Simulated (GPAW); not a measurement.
# Angle-resolved view of the (100) face of fcc Ag (6-atom slab), part 2 of 4

Wanted: the bands by layer, the work function or ionisation potential, and valence spectra of the (100) face of fcc Ag (6-atom slab). Spin–orbit coupling is left out of the bands unless a step names it.

What experiments report for this system:
- Work function, bare Ag(001) substrate: 4.36 eV (photoemission secondary electron cut-off; sputtered and annealed single crystal in UHV). “Tunable Energy Level Alignment in the Multilayers of Carboxylic Acids on Silver”, 2022, arxiv:2204.02141.
- Work function, clean Ag(100) surface: 4.38 eV (synchrotron photoelectron spectroscopy, secondary electron cut-off; sputtered and annealed single crystal in UHV). “Robust Dipolar Layers between Organic Semiconductors and Silver for Energy-Level Alignment”, 2023, arxiv:2312.08233.
- Work function, clean Ag(100) surface: 4.38 eV (secondary electron cutoff, synchrotron photoelectron spectroscopy; single crystal cleaned by Ar+ sputtering and annealing in UHV). “Robust Dipolar Layers between Organic Semiconductors and Silver for Energy-Level Alignment”, 2024, pmc:11009919.

GPAW 26.7.0; DFT, PBEsol, PAW datasets of GPAW, plane waves, scalar-relativistic.

So far: The starting structure; The crystal that the slab is cut from.

## 3. Relaxation

System of this step: Ag. The cell holds 6 atoms: 6 Ag. Cell: a = 2.889 Å, b = 4.085 Å, c = 23.214 Å, α = 90.0°, β = 90.0°, γ = 135.0°. It derives from Ag. How the cell was made: stoichiometric; both faces alike. Regions: L1, 1 atom (1 Ag); L2, 1 atom (1 Ag); L3, 1 atom (1 Ag); mid, 1 atom (1 Ag); rest, 2 atoms (2 Ag). Vacuum lies along c.

The cut or typed positions aren't at rest, and spectra shift with geometry, so the relaxation comes first. 2 atoms are held to stand for the bulk.

The input, run.py:

```python
import json
import numpy as np
from ase import Atoms
from ase.parallel import paropen
from gpaw import GPAW, PW, FermiDirac, Mixer, MixerDif, setup_paths
from ase.constraints import FixAtoms
from ase.optimize import BFGS

setup_paths.insert(0, '.')
atoms = Atoms(['Ag', 'Ag', 'Ag', 'Ag', 'Ag', 'Ag'],
              cell=[[2.888885, 0.0, 0.0], [-2.888885, 2.888885, 0.0], [0.0, 0.0, 23.21375]],
              scaled_positions=[[1.0, 1.0, 0.719994], [1.0, 0.5, 0.631996], [1.0, 1.0, 0.543999], [1.0, 0.5, 0.456001], [1.0, 1.0, 0.368004], [1.0, 0.5, 0.280006]],
              pbc=(True, True, True))
params = dict(mode=PW(420),
              xc='PBEsol',
              kpts={'size': (14, 14, 1), 'gamma': True},
              occupations=FermiDirac(0.05),
              nbands=-8,
              maxiter=200,
              txt='gs.txt',
              mixer=Mixer(0.05, 8, 80))
atoms.set_constraint(FixAtoms([2, 3]))
atoms.calc = calc = GPAW(**params)
opt = BFGS(atoms, trajectory='relax.traj', logfile='relax.log')
done = opt.run(fmax=0.03, steps=45)
atoms.get_potential_energy()
ef = calc.get_fermi_level()
nk, ns = len(calc.get_ibz_k_points()), calc.get_number_of_spins()
out = dict(free=atoms.get_potential_energy(force_consistent=True), ef=ef, nel=calc.get_number_of_electrons(), cell=atoms.cell[:], frac=atoms.get_scaled_positions(wrap=False),
           eig=[[calc.get_eigenvalues(k, s) for k in range(nk)] for s in range(ns)], forces=atoms.get_forces(apply_constraint=False), done=bool(done))
out['v'] = calc.get_electrostatic_potential().mean(axis=(0, 1))
with paropen('out.json', 'w') as f:
    json.dump(out, f, default=lambda a: a.tolist())
```

The run is started by

```sh
$ gpaw-setup -f PBEsol Ag > setup.log
$ OMP_NUM_THREADS=1 mpirun -n 8 gpaw python run.py > run.log
```

Numbers of over 12 decimals in the logs are rounded to 6 here.

Output:

```text
__  _  _
 | _ |_)|_||  |
 |__||  | ||/\| - 26.7.0

units:  Angstrom and eV
cores:  8
OpenMP: True

Versions:

Paths:

Git-hashes:

OMP_NUM_THREADS: 1

Environment variables:
  GPAW_CPUPY:          False
  GPAW_DEBUG:          False
  GPAW_MPI_BACKEND:    cgpaw
  GPAW_MPI_OPTIONS:    None
  GPAW_NO_C_EXTENSION: False
  GPAW_NO_GPU_MPI:     False
  GPAW_TRACE:          False
  GPAW_USE_GPUS:       False

Input parameters:
  mode=PW(ecut=420.0),
  kpts=MonkhorstPack(size=(14, 14, 1), gamma=True),
  maxiter=200,
  mixer=Pulay(name='pulay', nmaxold=8, beta=0.05, weight=80, sigma=0.015, g_ss=None),
  nbands=-8,
  occupations=Occupations(name='fermi-dirac', width=0.05, fixmagmom=False),
  xc=XC(name='PBEsol')

Diagonalizing LCAO Hamiltonian
Converting LCAO to pw mode

        Ag

          Ag
        Ag

          Ag
        Ag

          Ag

Atoms  # Å, Bohr magnetons
|   | symbol |        x |        y |         z |    initial magnetic moments |
|---|--------|----------|----------|-----------|-----------------------------|
| 0 |     Ag | 0.000000 | 2.888885 | 16.713761 | ( 0.0000,  0.0000,  0.0000) |
| 1 |     Ag | 1.444443 | 1.444443 | 14.670997 | ( 0.0000,  0.0000,  0.0000) |
| 2 |     Ag | 0.000000 | 2.888885 | 12.628257 | ( 0.0000,  0.0000,  0.0000) |
| 3 |     Ag | 1.444443 | 1.444443 | 10.585493 | ( 0.0000,  0.0000,  0.0000) |
| 4 |     Ag | 0.000000 | 2.888885 |  8.542753 | ( 0.0000,  0.0000,  0.0000) |
| 5 |     Ag | 1.444443 | 1.444443 |  6.499989 | ( 0.0000,  0.0000,  0.0000) |

Unit cell  # Å
| periodic |         x |        y |         z |   lengths |     angles |
|----------|-----------|----------|-----------|-----------|------------|
|      yes |  2.888885 | 0.000000 |  0.000000 |  2.888885 |  90.000000 |
|      yes | -2.888885 | 2.888885 |  0.000000 |  4.085500 |  90.000000 |
|      yes |  0.000000 | 0.000000 | 23.213750 | 23.213750 | 135.000000 |

Number of symmetries: 4
Symmetry operations  # r_c * U_cc + t_c -> r_c
|   | kind |            matrix            |
|---|------|------------------------------|
| 0 |  σ   |  1, 1, 0,  0,-1, 0,  0, 0, 1 |
| 1 |  E   |  1, 0, 0,  0, 1, 0,  0, 0, 1 |
| 2 |  C2  | -1, 0, 0,  0,-1, 0,  0, 0, 1 |
| 3 |  σ   | -1,-1, 0,  0, 1, 0,  0, 0, 1 |

BZ-sampling:
  Number of BZ points: 196
  Number of IBZ points: 57

  Monkhorst-Pack size: [14, 14, 1]
  Monkhorst-Pack shift: [0.035714, 0.035714, 0.0]

K-points  # in reciprocal-cell coordinates
|     |                                coordinates |     weight |
|-----|--------------------------------------------|------------|
|   0 | (  0.00000000,   0.00000000,   0.00000000) | 0.00510204 |
|   1 | (  0.07142857,  -0.14285714,   0.00000000) | 0.01020408 |
|   2 | (  0.07142857,  -0.07142857,   0.00000000) | 0.02040816 |
|   3 | (  0.07142857,   0.00000000,   0.00000000) | 0.01020408 |
|   4 | (  0.14285714,  -0.28571429,   0.00000000) | 0.01020408 |
|   5 | (  0.14285714,  -0.21428571,   0.00000000) | 0.02040816 |
|   6 | (  0.14285714,  -0.14285714,   0.00000000) | 0.02040816 |
|   7 | (  0.14285714,  -0.07142857,   0.00000000) | 0.02040816 |
|   8 | (  0.14285714,   0.00000000,   0.00000000) | 0.01020408 |
|   9 | (  0.21428571,  -0.42857143,   0.00000000) | 0.01020408 |
| ... |                                            |            |
|  56 | (  0.50000000,   0.50000000,   0.00000000) | 0.01020408 |

Plane wave coefficients: 3822
Cutoff: 420.0 eV

Spin-components: 1 (collinear spins)
Bands:           59
Projectors:      36
Spin-degeneracy: 2
Datatype:        complex128

  Storage: CPU
  Wave functions: 202_802_352 bytes (25_350_294 per core)
  Projectors: 72_183_888 bytes (9_022_986 per core)

Parallelization:
  kpt:    8
  domain: 1
  band:   1

Density:
  Valence electrons: 102.0
  Components: 1
  Grid points: [ 20  20 112]
  Charge: 0.0  # |e|

Potential:
  Grid points: [ 20  20 112]

species:
  Ag:
    name:    Silver
    Z:       47.0
    valence: 17
    core:    30
    charge:  0.0  # [|e|]
    compensation charges:
      type: gauss
      rc: 0.40  # [Å]
      lmax: 2
    cutoffs:
      filter: 2.35  # [Å]
      core: 2.19  # [Å]
    projectors
    | kind |    occ | energy [eV] | rcut [Å] |
    |------|--------|-------------|----------|
    |   5s |  1.000 |      -4.417 |    1.286 |
    |   4p |  6.000 |     -58.524 |    1.328 |
    |   5p |  0.000 |      -0.670 |    1.328 |
    |   4d | 10.000 |      -7.455 |    1.180 |
    |    s |        |      22.795 |    1.286 |
    |    d |        |      19.756 |    1.180 |

    Using partial waves for Ag as LCAO basis

Reference energy: -867173.805462  # eV

eigensolver:
  PPCG
  Converge bands: occupied
  niter=2

density mixing:
  Pulay-Mixer
  Linear mixing parameters: 0.05
  Old densities: 8
  Fourier metric: weight=80, sigma=0.015

occupation numbers:
  Fermi-Dirac:
    width: 0.0500  # eV

poisson solver:
  ecut: 3360.0  # eV

xc functional:
  name: PBEsol with 2 nearest neighbor stencil

Initialization done in: 3.405 s

convergence criteria:
- Maximum [total energy] change in last 3 cyles: 0.0005 eV / valence electron
- Maximum integral of absolute [dens]ity change: 0.0001 electrons / valence electron
- Maximum integral of absolute [eigenst]ate change: 4e-08 eV^2 / valence electron
maximum number of iterations: 200

SCF iterations
|iter     |     time |      energy | eigst |  dens |
|---------|----------|-------------|-------|-------|
|iter:   1|       0s |  -20.920621 | -0.31 |       |
|iter:   2|       4s |  -20.566523 | -1.85 | -1.32 |
|iter:   3|       8s |  -19.440350 | -1.40 | -1.37 |
|iter:   4|      12s |  -19.404376 | -3.03 | -1.99 |
|iter:   5|      16s |  -19.396006c| -3.88 | -2.03 |
|iter:   6|      20s |  -19.373968c| -3.34 | -2.08 |
|iter:   7|      24s |  -19.366085c| -3.66 | -2.53 |
|iter:   8|      28s |  -19.365905c| -4.60 | -3.14 |
|iter:   9|      32s |  -19.365916c| -5.51 | -3.35 |
|iter:  10|      36s |  -19.365872c| -5.55 | -3.47 |
|iter:  11|      40s |  -19.365834c| -6.33 | -3.74 |
|iter:  12|      44s |  -19.365835c| -6.16 | -3.84 |
|iter:  13|      48s |  -19.365840c| -7.16 | -4.40c|
|iter:  14|      52s |  -19.365841c| -7.68c| -4.43c|

Converged in 14 steps
SCF loop duration: 55.979 s (3.998 s/step)
Energy contributions relative to reference atoms: (reference = -867173.805462)

Energy contributions:
  Kinetic:         -21.427163
  Coulomb:          11.991092
  Zero:              1.271981
  External:          0.000000
  Xc:              -11.194669
  Entropy:          -0.014164
  Spinorbit:         0.000000
  ----------------------------
  Free energy:     -19.372923
  Extrapolated:    -19.365841

[...]
|iter:   5|     367s |  -19.410163 | -2.20 | -1.99 |
|iter:   6|     371s |  -19.400777 | -3.54 | -2.42 |
[...]
|iter:  14|     403s |  -19.391715c| -7.35 | -4.21c|
|iter:  15|     407s |  -19.391714c| -7.11 | -4.25c|
|iter:  16|     409s |  -19.391714c| -7.46c| -4.67c|

Converged in 16 steps
SCF loop duration: 62.343 s (3.896 s/step)
Energy contributions relative to reference atoms: (reference = -867173.805462)

Energy contributions:
  Kinetic:         -18.723359
  Coulomb:           9.966127
  Zero:              1.254377
  External:          0.000000
  Xc:              -11.882051
  Entropy:          -0.013616
  Spinorbit:         0.000000
  ----------------------------
  Free energy:     -19.398522
  Extrapolated:    -19.391714

dipole moment: (-27.145055, -27.145133, -0.000623)  # |e|*Ang

Fermi level: 2.260
Eigenvalues  # (at kpt = [0.000, 0.000, 0.000])
| band index |      eig [eV] | occ [0-2] |
|------------|---------------|-----------|
[...]
|        ... |               |           |
[...]
No gap
No difference between direct/indirect transitions

Forces  # eV/Ang
|        x |       y |        z |
|----------|---------|----------|
[...]
Force computation time: 0.365  # s

[...]
Ag

          Ag

Atoms  # Å, Bohr magnetons
|   | symbol |         x |        y |         z |    initial magnetic moments |
|---|--------|-----------|----------|-----------|-----------------------------|
[...]
| 4 |     Ag |  0.000000 | 2.888885 |  8.578247 | ( 0.0000,  0.0000,  0.0000) |
| 5 |     Ag |  1.444443 | 1.444443 |  6.601366 | ( 0.0000,  0.0000,  0.0000) |

Unit cell  # Å
| periodic |         x |        y |         z |   lengths |     angles |
|----------|-----------|----------|-----------|-----------|------------|
|      yes |  2.888885 | 0.000000 |  0.000000 |  2.888885 |  90.000000 |
|      yes | -2.888885 | 2.888885 |  0.000000 |  4.085500 |  90.000000 |
|      yes |  0.000000 | 0.000000 | 23.213750 | 23.213750 | 135.000000 |

Initialization done in: 0.628 s

convergence criteria:
- Maximum [total energy] change in last 3 cyles: 0.0005 eV / valence electron
- Maximum integral of absolute [dens]ity change: 0.0001 electrons / valence electron
- Maximum integral of absolute [eigenst]ate change: 4e-08 eV^2 / valence electron
maximum number of iterations: 200

SCF iterations
|iter     |     time |      energy | eigst |  dens |
|---------|----------|-------------|-------|-------|
|iter:   1|     414s |  -19.467941 | -2.85 |       |
|iter:   2|     418s |  -19.399533 | -3.31 | -2.29 |
|iter:   3|     422s |  -19.394190 | -4.13 | -2.84 |
[...]
|iter:   9|     446s |  -19.392587c| -6.06 | -3.83 |
|iter:  10|     450s |  -19.392587c| -7.84c| -4.60c|

Converged in 10 steps
SCF loop duration: 39.747 s (3.975 s/step)
Energy contributions relative to reference atoms: (reference = -867173.805462)

Energy contributions:
  Kinetic:         -18.352327
  Coulomb:           9.674192
  Zero:              1.255186
  External:          0.000000
  Xc:              -11.962836
  Entropy:          -0.013604
  Spinorbit:         0.000000
  ----------------------------
  Free energy:     -19.399389
  Extrapolated:    -19.392587

dipole moment: (-27.146327, -27.146574, -0.002032)  # |e|*Ang

Fermi level: 2.262
Eigenvalues  # (at kpt = [0.000, 0.000, 0.000])
| band index |      eig [eV] | occ [0-2] |
|------------|---------------|-----------|
[...]
|        ... |               |           |
[...]
No gap
No difference between direct/indirect transitions

Forces  # eV/Ang
|        x |       y |        z |
|----------|---------|----------|
[...]
|  0.00000 | 0.00000 | -0.03359 |  # Ag   4
| -0.00000 | 0.00000 |  0.05914 |  # Ag   5

Force computation time: 0.361  # s

        Ag

          Ag
        Ag

          Ag
        Ag

          Ag

Atoms  # Å, Bohr magnetons
|   | symbol |         x |        y |         z |    initial magnetic moments |
|---|--------|-----------|----------|-----------|-----------------------------|
| 0 |     Ag | -0.000000 | 2.888885 | 16.567463 | ( 0.0000,  0.0000,  0.0000) |
| 1 |     Ag |  1.444443 | 1.444443 | 14.614563 | ( 0.0000,  0.0000,  0.0000) |
| 2 |     Ag |  0.000000 | 2.888885 | 12.628257 | ( 0.0000,  0.0000,  0.0000) |
| 3 |     Ag |  1.444443 | 1.444443 | 10.585493 | ( 0.0000,  0.0000,  0.0000) |
| 4 |     Ag |  0.000000 | 2.888885 |  8.599543 | ( 0.0000,  0.0000,  0.0000) |
| 5 |     Ag |  1.444443 | 1.444443 |  6.646862 | ( 0.0000,  0.0000,  0.0000) |

Unit cell  # Å
| periodic |         x |        y |         z |   lengths |     angles |
|----------|-----------|----------|-----------|-----------|------------|
|      yes |  2.888885 | 0.000000 |  0.000000 |  2.888885 |  90.000000 |
|      yes | -2.888885 | 2.888885 |  0.000000 |  4.085500 |  90.000000 |
|      yes |  0.000000 | 0.000000 | 23.213750 | 23.213750 | 135.000000 |

Initialization done in: 0.632 s

convergence criteria:
- Maximum [total energy] change in last 3 cyles: 0.0005 eV / valence electron
- Maximum integral of absolute [dens]ity change: 0.0001 electrons / valence electron
- Maximum integral of absolute [eigenst]ate change: 4e-08 eV^2 / valence electron
maximum number of iterations: 200

SCF iterations
|iter     |     time |      energy | eigst |  dens |
|---------|----------|-------------|-------|-------|
|iter:   1|     455s |  -20.919368 | -1.54 |       |
|iter:   2|     459s |  -19.513199 | -1.98 | -1.64 |
|iter:   3|     463s |  -19.421878 | -2.90 | -2.21 |
|iter:   4|     467s |  -19.396577 | -3.12 | -2.50 |
|iter:   5|     471s |  -19.394951c| -4.47 | -2.89 |
|iter:   6|     475s |  -19.394093c| -5.21 | -3.09 |
|iter:   7|     479s |  -19.392639c| -4.82 | -3.18 |
|iter:   8|     483s |  -19.393347c| -4.72 | -3.33 |
|iter:   9|     487s |  -19.392094c| -4.71 | -3.14 |
|iter:  10|     491s |  -19.392094c| -6.71 | -3.91 |
|iter:  11|     495s |  -19.392088c| -6.99 | -3.92 |
|iter:  12|     499s |  -19.392086c| -7.23 | -4.19c|
|iter:  13|     503s |  -19.392086c| -8.06c| -4.37c|

Converged in 13 steps
SCF loop duration: 51.852 s (3.989 s/step)
Energy contributions relative to reference atoms: (reference = -867173.805462)

Energy contributions:
  Kinetic:         -16.549428
  Coulomb:           8.242318
  Zero:              1.254521
  External:          0.000000
  Xc:              -12.332690
  Entropy:          -0.013615
  Spinorbit:         0.000000
  ----------------------------
  Free energy:     -19.398894
  Extrapolated:    -19.392086

dipole moment: (-27.152809, -27.153049, -0.001871)  # |e|*Ang

Fermi level: 2.273
Eigenvalues  # (at kpt = [0.000, 0.000, 0.000])
| band index |      eig [eV] | occ [0-2] |
|------------|---------------|-----------|
[...]
|        ... |               |           |
[...]
|         51 |        -0.504 |     2.000 |
|         52 |         0.976 |     2.000 |
|         53 |         2.799 |     0.000 |
|         54 |         3.801 |     0.000 |
|         55 |         6.449 |     0.000 |
|         56 |         6.963 |     0.000 |
|         57 |         8.525 |     0.000 |
|         58 |         9.830 |     0.000 |

No gap
No difference between direct/indirect transitions

Forces  # eV/Ang
|        x |       y |        z |
|----------|---------|----------|
| -0.00000 | 0.00000 |  0.01901 |  # Ag   0
|  0.00000 | 0.00000 |  0.02712 |  # Ag   1
|  0.00000 | 0.00000 | -0.18480 |  # Ag   2
| -0.00000 | 0.00000 |  0.18702 |  # Ag   3
|  0.00000 | 0.00000 | -0.02820 |  # Ag   4
|  0.00000 | 0.00000 | -0.02107 |  # Ag   5

Force computation time: 0.372  # s

timing:  # [seconds]
  Total:  511.017  # ━━━━━━━━━━━━━━━━━━━━━━━━━━━━━━━━━━━━━━━━━━━━━━━━━━━━━━━━
  Init:     2.962  # ╸
  SCF:    497.958  # ━━━━━━━━━━━━━━━━━━━━━━━━━━━━━━━━━━━━━━━━━━━━━━━━━━━━━━╸
  Forces:   3.599  # ╸
  Move:     5.637  # ╸

Max RSS: 280.242  # MiB
```

Run time: 8.5 min. Hardware: 8 MPI ranks of Arm Neoverse V1, shared host.

The steps of the relaxation:

| step | energy less that of the first step (eV) | largest force (eV/Å) |
| --- | --- | --- |
| 1 | 0.0000 | 0.2595 |
| 2 | -0.0022 | 0.2438 |
| 3 | -0.0145 | 0.1834 |
| 4 | -0.0156 | 0.1352 |
| 5 | -0.0168 | 0.0804 |
| 6 | -0.0191 | 0.0919 |
| 7 | 0.0766 | 0.7860 |
| 8 | -0.0259 | 0.0687 |
| 9 | -0.0267 | 0.0591 |
| 10 | -0.0262 | 0.0282 |

The atoms that moved most (Å):

| atom | dx | dy | dz | length |
| --- | --- | --- | --- | --- |
| Ag6 | 0.000 | 0.000 | 0.147 | 0.147 |
| Ag1 | 0.000 | 0.000 | -0.146 | 0.146 |
| Ag5 | 0.000 | 0.000 | 0.057 | 0.057 |
| Ag2 | 0.000 | 0.000 | -0.056 | 0.056 |

The relaxed structure:

```cif
data_structure
_symmetry_space_group_name_H-M 'P 1'
_symmetry_Int_Tables_number 1
_cell_length_a 2.8889
_cell_length_b 4.0855
_cell_length_c 23.2138
_cell_angle_alpha 90.000
_cell_angle_beta 90.000
_cell_angle_gamma 135.000
_cell_volume 193.73
loop_
_atom_site_label
_atom_site_type_symbol
_atom_site_fract_x
_atom_site_fract_y
_atom_site_fract_z
_atom_site_occupancy
Ag1 Ag 0.00000 0.00000 0.71369 1
Ag2 Ag 0.00000 0.50000 0.62956 1
Ag3 Ag 0.00000 0.00000 0.54400 1
Ag4 Ag 0.00000 0.50000 0.45600 1
Ag5 Ag 0.00000 0.00000 0.37045 1
Ag6 Ag 0.00000 0.50000 0.28633 1
```

Numbers from this step:

```
free energy               : -19.40 eV
Fermi energy              : 2.273 eV
work function, upper face : 4.350 eV
work function, lower face : 4.350 eV
```

The relaxation ends 4.4 meV an atom lower, with a reported largest force of 0.028 eV/Å.

(Continued in part 3 of 4.)

[Logs are printed without paths, hosts, clocks, repeated set-up lines and the standing remarks that a program may print on its own settings, such as how far it seeks lower states.]

[Hosts, paths, dates, database ids (printed as entryN), source tags and the programs' standing remarks are cut or masked in the printed files.]

[Maps of the electrostatic potential energy from the unnamed code leave out the sawtooth potential of an applied field or a dipole correction, so their vacuum need not be flat; work functions include it.]
